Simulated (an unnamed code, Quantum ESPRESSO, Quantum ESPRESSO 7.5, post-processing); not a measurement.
# Pt(100), 5 layers: capacitance across a vacuum gap

Aim: potential against charge for Pt(100), 5 layers facing a metal electrode, and the capacitance that follows.

Method: plane-wave DFT, PBE, GBRV ultrasoft pseudopotentials (geometry by the unnamed code with PAW datasets; geometry under PBE), in Quantum ESPRESSO 7.5.

**What experiment says.**

For Pt (clean (100) face, which reconstructs), “Anisotropic work function of elemental crystals” (2019, arxiv:1902.07811) quotes earlier work: work function (clean (100) face, which reconstructs) 5.7 eV.

Most raw output is cut from this account.

**1. Starting point**

The cell holds 5 atoms: 5 Pt. Cell: a = 2.772 Å, b = 2.772 Å, c = 22.840 Å, α = 90.0°, β = 90.0°, γ = 90.0°. It derives from Pt. Vacuum lies along c.

**2. Relaxation with the unnamed code**

The geometry comes first, from a plane-wave PAW code, so that the later runs on this slab share one structure.

Input file input.yaml:

```yaml
crystal:
  lattice:
    - [2.7718585823, 0.0, 0.0]
    - [0.0, 2.7718585823, 0.0]
    - [0.0, 0.0, 22.84]
  atoms:
    - { symbol: Pt, position: [0.0, 0.0, 0.3283712785] }
    - { symbol: Pt, position: [0.5, 0.5, 0.4141856392] }
    - { symbol: Pt, position: [0.0, 0.0, 0.5] }
    - { symbol: Pt, position: [0.5, 0.5, 0.5858143608] }
    - { symbol: Pt, position: [0.0, 0.0, 0.6716287215] }
kpoints:
  mp_grid: { grid: [10, 10, 1] }
hamiltonian:
  xc: pbe
scf:
  occupations: { method: fermi_dirac, width: 0.1 }
  convergence: { dr2_threshold: 1.0e-08 }
efield:
  axis: 3
  dipole_correction: true
  ramp_position: 0.97
  ramp_width: 0.04
relax:
  f_tol: 0.01
  constraints: [{ sites: [0, 1, 2] }]
output:
  write_potential: true
  write_density: true
  volumetric_format: npy
```

On the command line:

```bash
$ dft run input.yaml --threads 4 --pin off --max-ram 8192MiB --backend cpu --events-out ev --progress --plain --runs-dir out
```

The job ended after 13 s (4 threads of Intel Xeon 6975P-C (Granite Rapids), shared host; peak memory 0.6 GiB).

Step by step:

```
step  energy less that of the first step (eV)  largest force component (eV/Å)
   1                                   0.0000                          0.2457
   2                                  -0.0009                          0.1747
   3                                  -0.0130                          0.0394
   4                                  -0.0131                          0.0016
```

The atoms that moved most (Å):

| atom | dx | dy | dz | length |
| --- | --- | --- | --- | --- |
| Pt5 | 0.000 | 0.000 | 0.078 | 0.078 |
| Pt4 | 0.000 | 0.000 | 0.058 | 0.058 |

The relaxed structure:

```xyz
5
Lattice="2.7719 0.0000 0.0000 0.0000 2.7719 0.0000 0.0000 0.0000 22.8400" Properties=species:S:1:pos:R:3
Pt    0.0000    0.0000    7.5000
Pt    1.3859    1.3859    9.4600
Pt    0.0000    0.0000   11.4200
Pt    1.3859    1.3859   13.4382
Pt    0.0000    0.0000   15.4183
```

The relaxation lowers the energy by 3 meV an atom. Held were the atoms numbered 1, 2 and 3; the forces quoted are those on the free ones.

Numbers from this step:

| Quantity | Value |
| --- | --- |
| free energy | -62613.4395 eV |
| energy at zero smearing | -62613.3027 eV |
| smearing term TS | 0.2736 eV |
| Fermi energy | 6.774 eV |
| symmetry operations | 8 |
| work function of the upper face | 5.691 eV |
| work function of the lower face | 5.673 eV |
| dipole along the normal | -7.49e-4 e·Å |

**3. SCF with pw.x: charge -0.023 e**

ESM with bc3 puts vacuum below and a metal electrode at the cell's upper end, z = c/2, which holds the counter charge and sets the zero of potential. tot_charge counts missing electrons, so a negative value adds electrons. The energies and forces that the log prints for charged cells are not used here.

Level of this step: plane-wave DFT, PBE, GBRV ultrasoft pseudopotentials (Quantum ESPRESSO 7.5).

Input file q0.in:

```
&control
  prefix = 'q0'
  outdir = './out'
  pseudo_dir = './pseudo'
  calculation = 'scf'
  tprnfor = .true.
/
&system
  ibrav = 0
  nat = 5
  ntyp = 1
  ecutwfc = 40
  ecutrho = 200
  occupations = 'smearing'
  smearing = 'mv'
  degauss = 0.02
  assume_isolated = 'esm'
  esm_bc = 'bc3'
  tot_charge = -0.023
/
&electrons
  conv_thr = 1e-08
  mixing_beta = 0.4
  electron_maxstep = 120
  mixing_mode = 'local-TF'
/
ATOMIC_SPECIES
  Pt  195.0840  pt_pbe_v1.4.uspp.F.UPF
CELL_PARAMETERS angstrom
  2.77185858230000 0.00000000000000 0.00000000000000
  0.00000000000000 2.77185858230000 0.00000000000000
  0.00000000000000 0.00000000000000 22.84000000000000
ATOMIC_POSITIONS crystal
  Pt  0.000000000000 0.000000000000 -0.151450503044
  Pt  0.500000000000 0.500000000000 -0.065636142344
  Pt  0.000000000000 0.000000000000 0.020178218456
  Pt  0.500000000000 0.500000000000 0.108539365081
  Pt  -0.000000000000 0.000000000000 0.195233340172
K_POINTS automatic
  10 10 1 0 0 0
```

On the command line:

```bash
$ OMP_NUM_THREADS=1 mpirun -n 4 pw.x -nk 4 -in q0.in > q0.out
```

This step gave:

```
Fermi energy                                                   : -2.796 eV
vacuum line at the lower end of the cell, over the Fermi level : 5.696 eV
slope of the potential above                                   : -0.5411 eV/Å
vacuum line at the upper end of the cell, over the Fermi level : 2.796 eV
```

The potential energy, planar mean oscillates, so the rows of the table below give means over windows of 2 Å about each position, cut where the curve ends. Its maxima inside the range that stand out by 2 % of the span (Å: eV): -2.5: -2.34, -0.6: -2.75, 1.5: -1.96, 3.4: -2.15, 6.6: 5.20. Its minima: -3.4: -20.9, -1.5: -21.3, 0.5: -21.4, 2.5: -21.2, 4.5: -20.9.

Electrostatic potential energy of an electron; zero at the Fermi level. Potential energy, planar mean against z; means over each step:

```csv
z (Å),"potential energy, planar mean (eV)"
-10.42,5.70
-8.42,5.70
-6.42,5.65
-4.42,-3.67
-2.42,-12.3
-0.42,-12.6
1.58,-11.8
3.58,-12.0
5.58,-1.62
7.58,4.83
9.58,3.79
```

Routines nest. By routine:

```
     routine  calls
       PWSCF      1
   electrons      1
     c_bands     43
     cegterg    258
       h_psi   1653
    vloc_psi   1653
        fftw  72760
    sum_band     43
     mix_rho     43
      calbec   1935
        ffts   5231
h_psi:calbec   1653
  add_vuspsi   1653
       s_psi   1653
```

The run needed 43 iterations to bring the estimated error under 1e-08 Ry.

Inside the slab this potential holds the local part of the pseudopotentials, which can be repulsive at the nuclei; only its value in the vacuum has a meaning of its own.

Gauss's law asks for a slope of 180.95 q/A = -0.542 eV/Å in the gap; the run gives -0.541.

**4. SCF with pw.x: charge -0.0115 e**

The charge is stepped; where the run before has converged, its density is the start.

q1.in, as its differences from the input of step 3:

```diff
@@ -1,3 +1,3 @@
 &control
-  prefix = 'q0'
+  prefix = 'q1'
   outdir = './out'
@@ -18,3 +18,3 @@
   esm_bc = 'bc3'
-  tot_charge = -0.023
+  tot_charge = -0.0115
 /
@@ -25,2 +25,3 @@
   mixing_mode = 'local-TF'
+  startingpot = 'file'
 /
```

On the command line:

```bash
$ cp -r out/q0.save out/q1.save
$ OMP_NUM_THREADS=1 mpirun -n 4 pw.x -nk 4 -in q1.in > q1.out
```

This step gave:

```
Fermi energy                                                   : -4.248 eV
vacuum line at the lower end of the cell, over the Fermi level : 5.691 eV
slope of the potential above                                   : -0.2706 eV/Å
vacuum line at the upper end of the cell, over the Fermi level : 4.249 eV
```

The electrode's potential over the Fermi level goes from 2.796 to 4.249 eV, the far face's from 5.696 to 5.691 eV.

**5. Ground state**

q2.in, as its differences from the input of step 4:

```diff
@@ -1,3 +1,3 @@
 &control
-  prefix = 'q1'
+  prefix = 'q2'
   outdir = './out'
@@ -18,3 +18,3 @@
   esm_bc = 'bc3'
-  tot_charge = -0.0115
+  tot_charge = 0.0
 /
```

On the command line:

```bash
$ cp -r out/q1.save out/q2.save
$ OMP_NUM_THREADS=1 mpirun -n 4 pw.x -nk 4 -in q2.in > q2.out
```

Numbers from this step:

* Fermi energy: -5.713 eV
* vacuum line at the lower end of the cell, over the Fermi level: 5.693 eV
* slope of the potential above: 1.28e-5 eV/Å
* vacuum line at the upper end of the cell, over the Fermi level: 5.713 eV

The run needed 23 iterations to bring the estimated error under 1e-08 Ry.

The electrode's potential over the Fermi level goes from 4.249 to 5.713 eV, the far face's from 5.691 to 5.693 eV.

**6. SCF with pw.x: charge 0.0115 e**

q3.in, as its differences from the input of step 5:

```diff
@@ -1,3 +1,3 @@
 &control
-  prefix = 'q2'
+  prefix = 'q3'
   outdir = './out'
@@ -18,3 +18,3 @@
   esm_bc = 'bc3'
-  tot_charge = 0.0
+  tot_charge = 0.0115
 /
```

On the command line:

```bash
$ cp -r out/q2.save out/q3.save
$ OMP_NUM_THREADS=1 mpirun -n 4 pw.x -nk 4 -in q3.in > q3.out
```

Read from the output:

* Fermi energy: -7.190 eV
* vacuum line at the lower end of the cell, over the Fermi level: 5.692 eV
* slope of the potential above: 0.2706 eV/Å
* vacuum line at the upper end of the cell, over the Fermi level: 7.190 eV

The electrode's potential over the Fermi level goes from 5.713 to 7.190 eV, the far face's from 5.693 to 5.692 eV.

**7. Ground state: charge 0.023 e**

q4.in, as its differences from the input of step 6:

```diff
@@ -1,3 +1,3 @@
 &control
-  prefix = 'q3'
+  prefix = 'q4'
   outdir = './out'
@@ -18,3 +18,3 @@
   esm_bc = 'bc3'
-  tot_charge = 0.0115
+  tot_charge = 0.023
 /
```

On the command line:

```bash
$ cp -r out/q3.save out/q4.save
$ OMP_NUM_THREADS=1 mpirun -n 4 pw.x -nk 4 -in q4.in > q4.out
```

Numbers from this step:

| Item | Value |
| --- | --- |
| Fermi energy | -8.676 eV |
| vacuum line at the lower end of the cell, over the Fermi level | 5.693 eV |
| slope of the potential above | 0.5412 eV/Å |
| vacuum line at the upper end of the cell, over the Fermi level | 8.676 eV |

The electrode's potential over the Fermi level goes from 7.190 to 8.676 eV, the far face's from 5.692 to 5.693 eV.

**8. Ground state: charge 0.0461 e**

q5.in, as its differences from the input of step 7:

```diff
@@ -1,3 +1,3 @@
 &control
-  prefix = 'q4'
+  prefix = 'q5'
   outdir = './out'
@@ -18,3 +18,3 @@
   esm_bc = 'bc3'
-  tot_charge = 0.023
+  tot_charge = 0.0461
 /
```

On the command line:

```bash
$ cp -r out/q4.save out/q5.save
$ OMP_NUM_THREADS=1 mpirun -n 4 pw.x -nk 4 -in q5.in > q5.out
```

Numbers from this step:

```
Fermi energy                                                   : -11.69 eV
vacuum line at the lower end of the cell, over the Fermi level : 5.690 eV
slope of the potential above                                   : 1.085 eV/Å
vacuum line at the upper end of the cell, over the Fermi level : 11.68 eV
```

The electrode's potential over the Fermi level goes from 8.676 to 11.685 eV, the far face's from 5.693 to 5.690 eV.

Gauss's law asks for a slope of 180.95 q/A = 1.086 eV/Å in the gap; the run gives 1.085.

Each curve counts from the Fermi level of its own run.

The potential energy (potential at -0.023 e) oscillates, so the rows of the table below give means over windows of 2 Å about each position, cut where the curve ends. Its maxima inside the range that stand out by 2 % of the span (Å: eV): -2.5: -2.34, -0.6: -2.75, 1.5: -1.96, 3.4: -2.15, 6.6: 5.20. Its minima: -3.4: -20.9, -1.5: -21.3, 0.5: -21.4, 2.5: -21.2, 4.5: -20.9.

The runs together. Potential energy against z; means over each step:

| z (Å) | potential at -0.023 e (eV) | potential at -0.0115 e (eV) | potential at 0 e (eV) | potential at 0.0115 e (eV) | potential at 0.023 e (eV) | potential at 0.0461 e (eV) |
| --- | --- | --- | --- | --- | --- | --- |
| -10.42 | 5.70 | 5.69 | 5.69 | 5.69 | 5.69 | 5.69 |
| -8.42 | 5.70 | 5.69 | 5.69 | 5.69 | 5.69 | 5.69 |
| -6.42 | 5.65 | 5.64 | 5.64 | 5.64 | 5.64 | 5.64 |
| -4.42 | -3.67 | -3.67 | -3.67 | -3.67 | -3.67 | -3.67 |
| -2.42 | -12.3 | -12.3 | -12.3 | -12.3 | -12.3 | -12.3 |
| -0.42 | -12.6 | -12.6 | -12.6 | -12.6 | -12.6 | -12.6 |
| 1.58 | -11.8 | -11.8 | -11.8 | -11.8 | -11.8 | -11.8 |
| 3.58 | -12.0 | -12.0 | -12.0 | -12.0 | -12.0 | -12.0 |
| 5.58 | -1.62 | -1.58 | -1.54 | -1.50 | -1.45 | -1.36 |
| 7.58 | 4.83 | 5.25 | 5.68 | 6.12 | 6.57 | 7.50 |
| 9.58 | 3.79 | 4.75 | 5.71 | 6.69 | 7.68 | 9.69 |

**9. Potential against charge, and the capacitance**

Numbers from this step:

| Quantity | Value |
| --- | --- |
| mean capacitance (straight-line fit) | 1.621 μF/cm² |
| effective gap ε₀/C | 5.463 Å |

The electrode's potential less the Fermi level by charge of the slab:

```
charge of the slab (1e13 e/cm²)  electrode's potential less the Fermi level (eV)
                          -2.99                                             2.80
                          -1.50                                             4.25
                           0.00                                             5.71
                           1.50                                             7.19
                           2.99                                             8.68
                           6.00                                             11.7
```

The differential capacitance by charge of the slab:

```
charge of the slab (1e13 e/cm²)  differential capacitance (μF/cm²)
                          -2.25                               1.65
                          -0.75                               1.64
                           0.75                               1.62
                           2.25                               1.61
                           4.50                               1.60
```

**10. Ground state: constant Fermi level -4.5 eV**

GC-SCF turns the question round: the Fermi level is set (gcscf_mu, against the electrode) and the charge is found.

mu0.in, as its differences from the input of step 8:

```diff
@@ -1,3 +1,3 @@
 &control
-  prefix = 'q5'
+  prefix = 'mu0'
   outdir = './out'
@@ -18,10 +18,14 @@
   esm_bc = 'bc3'
-  tot_charge = 0.0461
+  lgcscf = .true.
+  gcscf_mu = -4.5
+  gcscf_conv_thr = 0.001
 /
 &electrons
-  conv_thr = 1e-08
-  mixing_beta = 0.4
-  electron_maxstep = 120
-  mixing_mode = 'local-TF'
-  startingpot = 'file'
+  conv_thr = 1e-09
+  mixing_beta = 0.2
+  electron_maxstep = 160
+  mixing_mode = 'TF'
+  diagonalization = 'rmm-davidson'
+  diago_rmm_conv = .false.
+  diago_full_acc = .true.
 /
```

On the command line:

```bash
$ OMP_NUM_THREADS=1 mpirun -n 4 pw.x -nk 4 -in mu0.in > mu0.out
```

Numbers from this step:

```
Fermi energy                                                   : -4.5 eV
charge found by GC-SCF                                         : -0.009486 e
vacuum line at the lower end of the cell, over the Fermi level : 5.677 eV
slope of the potential above                                   : -0.2232 eV/Å
vacuum line at the upper end of the cell, over the Fermi level : 4.500 eV
```

The potential energy, planar mean oscillates, so the rows of the table below give means over windows of 2 Å about each position, cut where the curve ends. Its maxima inside the range that stand out by 2 % of the span (Å: eV): -2.5: -2.36, -0.6: -2.77, 1.5: -1.97, 3.4: -2.15, 6.8: 5.43. Its minima: -3.4: -20.9, -1.5: -21.4, 0.5: -21.4, 2.5: -21.2, 4.5: -20.9.

Electrostatic potential energy of an electron; zero at the Fermi level. The potential energy, planar mean by z; means over each step:

| z (Å) | potential energy, planar mean (eV) |
| --- | --- |
| -10.42 | 5.68 |
| -8.42 | 5.68 |
| -6.42 | 5.63 |
| -4.42 | -3.68 |
| -2.42 | -12.3 |
| -0.42 | -12.6 |
| 1.58 | -11.8 |
| 3.58 | -12.0 |
| 5.58 | -1.58 |
| 7.58 | 5.32 |
| 9.58 | 4.91 |

Gauss's law asks for a slope of 180.95 q/A = -0.223 eV/Å in the gap; the run gives -0.223.

**11. Ground state: constant Fermi level -5.0 eV**

mu1.in, as its differences from the input of step 10:

```diff
@@ -1,3 +1,3 @@
 &control
-  prefix = 'mu0'
+  prefix = 'mu1'
   outdir = './out'
@@ -19,3 +19,3 @@
   lgcscf = .true.
-  gcscf_mu = -4.5
+  gcscf_mu = -5.0
   gcscf_conv_thr = 0.001
```

On the command line:

```bash
$ OMP_NUM_THREADS=1 mpirun -n 4 pw.x -nk 4 -in mu1.in > mu1.out
```

Numbers from this step:

| Property | Result |
| --- | --- |
| Fermi energy | -5.000 eV |
| charge found by GC-SCF | -0.005542 e |
| vacuum line at the lower end of the cell, over the Fermi level | 5.671 eV |
| slope of the potential above | -0.1304 eV/Å |
| vacuum line at the upper end of the cell, over the Fermi level | 5.000 eV |

Gauss's law asks for a slope of 180.95 q/A = -0.131 eV/Å in the gap; the run gives -0.130.

[end of part 1 of 2]

[Logs are printed without paths, hosts, clocks, repeated set-up lines and the standing remarks that a program may print on its own settings, such as how far it seeks lower states.]

[Hosts, paths, dates, database ids (printed as entryN), source tags and the programs' standing remarks are cut or masked in the printed files.]

[Maps of the electrostatic potential energy from the unnamed code leave out the sawtooth potential of an applied field or a dipole correction, so their vacuum need not be flat; planar profiles and work functions include it.]
